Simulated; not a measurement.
# V_N in GaN (F-43m), charge +3, part 2 of 2

One charge state (+3) of a vacancy in GaN (F-43m), run in a cell of 54 host atoms with 1 N taken out.

Plane-wave PAW DFT, r2SCAN; relaxation and single points of a defect supercell at fixed charge in a uniform background.

So far: The starting structure; Relaxation, r2SCAN.

### Step 3. Single point

Level of this step: plane-wave PAW DFT, r2SCAN; single point of a charged defect supercell on the structure relaxed with r2SCAN; PAW set soft_1.

This run also reports how far each state near the gap is spread.

File qp3.point/input.yaml:

```yaml
crystal:
  checkpoint: "../qp3.relax.run"
  host: checkpoint
total_charge: 3
basis:
  ecutwfc: 500
  xc_grid: 2
hamiltonian:
  xc: r2scan
  pseudopotentials: { kind: paw, paw: { folder: soft_1 } }
kpoints:
  mp_grid: { grid: [2, 2, 2], shift: [0.5, 0.5, 0.5] }
scf:
  occupations: { method: fixed }
  max_iter: 80
output:
  forces: true
  eigenvalues: true
  charged_corrections:
    epsilon: 6.0
    static_epsilon: 10.56
    defect_position: [0.416667, 0.416667, 0.416667]
  eigenstates: { localisation: true }
  populations: true
checkpoint:
  read: "../qp3.relax.run"
  write: "../qp3.point.run"
  compress: false
  write_wavefunctions: false
  write_every: 100000
```

Started as:

```bash
$ dft run input.yaml --threads 8 --pin off --max-ram 15073MiB --backend cpu --events-out ev --progress --plain --runs-dir out
```

Numbers of over 12 decimals in the logs are rounded to 6 here.

The log of the run:

```text
[...]
crystal.checkpoint: the structure is that of <dir>, a `relax` run, at its step 7: its result, under r2scan at a charge of 3 e; 53 atoms read, 0 with a starting moment; crystal.structure_sha256 for this input is
[...]
Crystal: 53 atoms, lattice volume = 587.120 Å³
Basis set: ecut = 500 eV, 15009 PW (Γ), exchange–correlation on 144×144×144 points (8 copies of the dense FFT grid, shifted against one another)
Bands: 292, of which v1, the nominal top of the filled ones, is band 239 counted from 1 (238 counted from 0)
Symmetry: 1 space group operations
[...]
k-points: 4 of 8 (time reversal used)
[...]
Stability of the state it starts from, as read at its close in the unpolarized treatment: not read negative (Ritz values of 1 − χ₀K, real part plus size of imaginary part, from 1.2 to 1.6, by its mixing steps under no symmetry)
[...]
SCF iter   1: F=—  HF=-112405.487269 eV  |F-HF|=—  |Δ(HF+E_count)|=         —  Δρ=8.10e-7  dr2=5.60e-9  dr2_τ=1.20e-10  ethr=3.70e-12  ⟨swp⟩=3.0  Hψ=2879  notcnv=0
[...]
SCF iter   2: F=-112405.487269 eV  HF=-112405.487269 eV  |F-HF|=0.00e0  |Δ(HF+E_count)|=  4.07e-10  Δρ=5.33e-7  dr2=2.48e-9  dr2_τ=2.63e-11  ethr=1.17e-12  ⟨swp⟩=2.5  Hψ=2142  notcnv=0
SCF 1 converged in 2 iterations: F = -112405.487269 eV  dr2 = 2.48e-9
[...]
SCF converged after 2 iterations
Free energy (F): -112405.487269 eV
[...]
Internal energy: -112405.487269 eV  (E = F + TS)
E sigma→0 (E₀):  -112405.487269 eV
Fermi energy:    9.909216 eV
[...]
--- Forces (eV/Å), atoms counted from 1 ---
  atom   1  Ga    -0.00472469     0.00006125    -0.00726802
  atom   2  N      0.01580101     0.00245699    -0.00293372
  [... 7 atoms left out ...]
  atom  10  N      0.00435516    -0.00014818    -0.00791083
  [... 1 atom left out ...]
  atom  12  N      0.00200185    -0.00660528     0.00601852
  [... 3 atoms left out ...]
  atom  16  N     -0.01094920    -0.01110451     0.00290013
  [... 5 atoms left out ...]
  atom  22  N     -0.00837753     0.00927851    -0.00126297
  [... 3 atoms left out ...]
  atom  26  N      0.00966009    -0.01520750     0.00186691
  atom  27  Ga     0.01168724     0.00267688     0.00873799
  atom  28  Ga     0.00196236    -0.00520933     0.01009232
  [... 2 atoms left out ...]
  atom  31  N      0.00336376     0.00725055     0.00546946
  atom  32  Ga     0.00056886     0.00304446    -0.00386113
  [... 11 atoms left out ...]
  atom  44  Ga     0.01334472    -0.00776803     0.00229152
  [... 9 atoms left out ...]
  max |Σ_I F_I| component: 1.24e-3 eV/Å
--- Charged-cell corrections in eV (Makov–Payne, q = +3.000 e, ε = 6.000 of the electrons, 10.560 with the ions) ---
[...]
E_corr1          = +3.725149  (monopole, q²α_M/2εL)
  F Makov-Payne    = n/a  (the rows are of the electrons' constant alone; dft place-levels tells what screens the charge)
[...]
--- Band table (eV) ---
[...]
[... further k-points left out ...]
--- Löwdin populations: 53 sites ---
  site symbol       q [e]
     0     Ga     12.1118
     1      N      5.7873
  [... 7 atoms left out ...]
     9      N      5.7727
  [... 1 atom left out ...]
    11      N      5.7728
  [... 3 atoms left out ...]
    15      N      5.7728
  [... 5 atoms left out ...]
    21      N      5.7728
  [... 3 atoms left out ...]
    25      N      5.7727
    26     Ga     12.1027
    27     Ga     12.1034
  [... 2 atoms left out ...]
    30      N      5.7727
    31     Ga     12.1034
  [... 11 atoms left out ...]
    43     Ga     12.1034
  [... 9 atoms left out ...]
  spilling = 0.001588 (of n_electrons = 478.000000)
```

Elapsed: 29 s, on 8 threads of Arm Neoverse V1, shared host; peak memory 4.2 GiB.

From eigenstates.tsv, first k-point; energies on the run's zero. The participation number counts the atoms that a state is spread over, of 53; bands count from 0.

```
spin  band  energy (eV)  occupation  participation  largest share on  share
both   233        9.184        2.00           27.3                N4   0.08
both   234        9.263        2.00           24.2               N53   0.09
both   235        9.400        2.00           32.6               N18   0.05
both   236        9.401        2.00           32.6               N49   0.05
both   237        9.909        2.00           27.1               N35   0.06
both   238        9.909        2.00           27.1               N37   0.06
both   239       10.728        0.00           12.0              Ga32   0.14
both   240       13.174        0.00           47.2              Ga27   0.05
both   241       13.926        0.00           11.7              Ga27   0.25
both   242       14.315        0.00            9.5              Ga32   0.25
both   243       14.317        0.00            9.5              Ga44   0.26
```

Under r2SCAN at the first k-point of a 2×2×2 shifted mesh, the highest filled state is spread over 27 of 53 atoms, and the lowest empty one, 0.82 eV above it, is spread over 12 of 53 atoms.

Löwdin populations of the atoms near the centre, and their excess over far atoms of the same element, which can also hold differences between inequivalent host sites (the log counts sites from 0):

```
atom  distance from the centre (Å)  electrons  excess
Ga32                          2.23     12.103  -0.010
Ga27                          2.23     12.103  -0.011
Ga28                          2.24     12.103  -0.010
Ga44                          2.24     12.103  -0.010
 N10                          3.12      5.773  -0.019
 N16                          3.12      5.773  -0.019
 N26                          3.12      5.773  -0.019
 N31                          3.12      5.773  -0.019
```

From the caveats of place-levels on the r2SCAN run of this state at a 2×2×2 shifted mesh, each cut to its opening words:

- charge +3: it parts from the run that its charge is read beside by 3 carriers, of which the mean alone is read, by its potential at epsilon 6, taken for that of held ions [...]
- charge +3: its alignment with the host at atomic sites is doubtful: the mean over the far sites moves by -0.4597 eV from their farther parts to their nearer, more than [...]
- charge +3: its displacements don't fall off away from the defect: farther atoms stand 0.011 Å off the host's places

### Step 4. Outcome

| Item | Value |
| --- | --- |
| charge | +3 |
| total moment | none, the run has no spin polarisation |
| energy gained in the first finished relaxation of this state as set up | 2.33 eV, from the randomly displaced start |
| largest displacement from the ideal sites | 0.32 Å |
| atoms nearest to the centre | Ga 2.23, Ga 2.23, Ga 2.24, Ga 2.24, N 3.12, N 3.12, N 3.12, N 3.12, N 3.12, N 3.12, N 3.12, N 3.13, N 3.13, N 3.13 Å |
| highest filled state at the first k-point | spread over 27 of 53 atoms |
| lowest empty state at the first k-point | 0.82 eV above it, spread over 12 of 53 atoms |

At charge +3 the cell relaxes by 2.33 eV from its start (a figure that depends in part on that start) in its first finished relaxation; after the last one (r2SCAN) atoms stand up to 0.32 Å from the ideal sites; at the first k-point the highest filled state is spread over 27 of 53 atoms and the lowest empty one lies 0.82 eV above it. place-levels (r2SCAN) holds charge +3 at 0 μB (lowest) and 2 μB (0.33 eV over the lowest), and puts (+3/+2) at -0.63 eV above the valence top, with a gap of 2.47 eV. The energy fell by 2.329 eV from the randomly displaced start; against the sites as typed, Ga44 ends farthest off, by 0.32 Å, once the mean shift is taken out. Against a neutral run at the same places, place-levels reads the difference in charge as narrow (1.21 Å where it is widest against the cell, wide from 1.33 Å); the carrier so read can be that of either run. What this leaves open: r2SCAN makes the gap too small and tends to spread out bound carriers.

[Logs are printed without paths, hosts, clocks, repeated set-up lines and the standing remarks that a program may print on its own settings, such as how far it seeks lower states.]

[Hosts, paths, dates, database ids (printed as entryN), source tags and the programs' standing remarks are cut or masked in the printed files.]

[A defect's name tells the site on which it was built; relaxed atoms can leave that site.]

[For some hosts the program warned that the k-mesh of the response run may be too coarse for force constants and the static dielectric constant; such warnings are not shown here.]
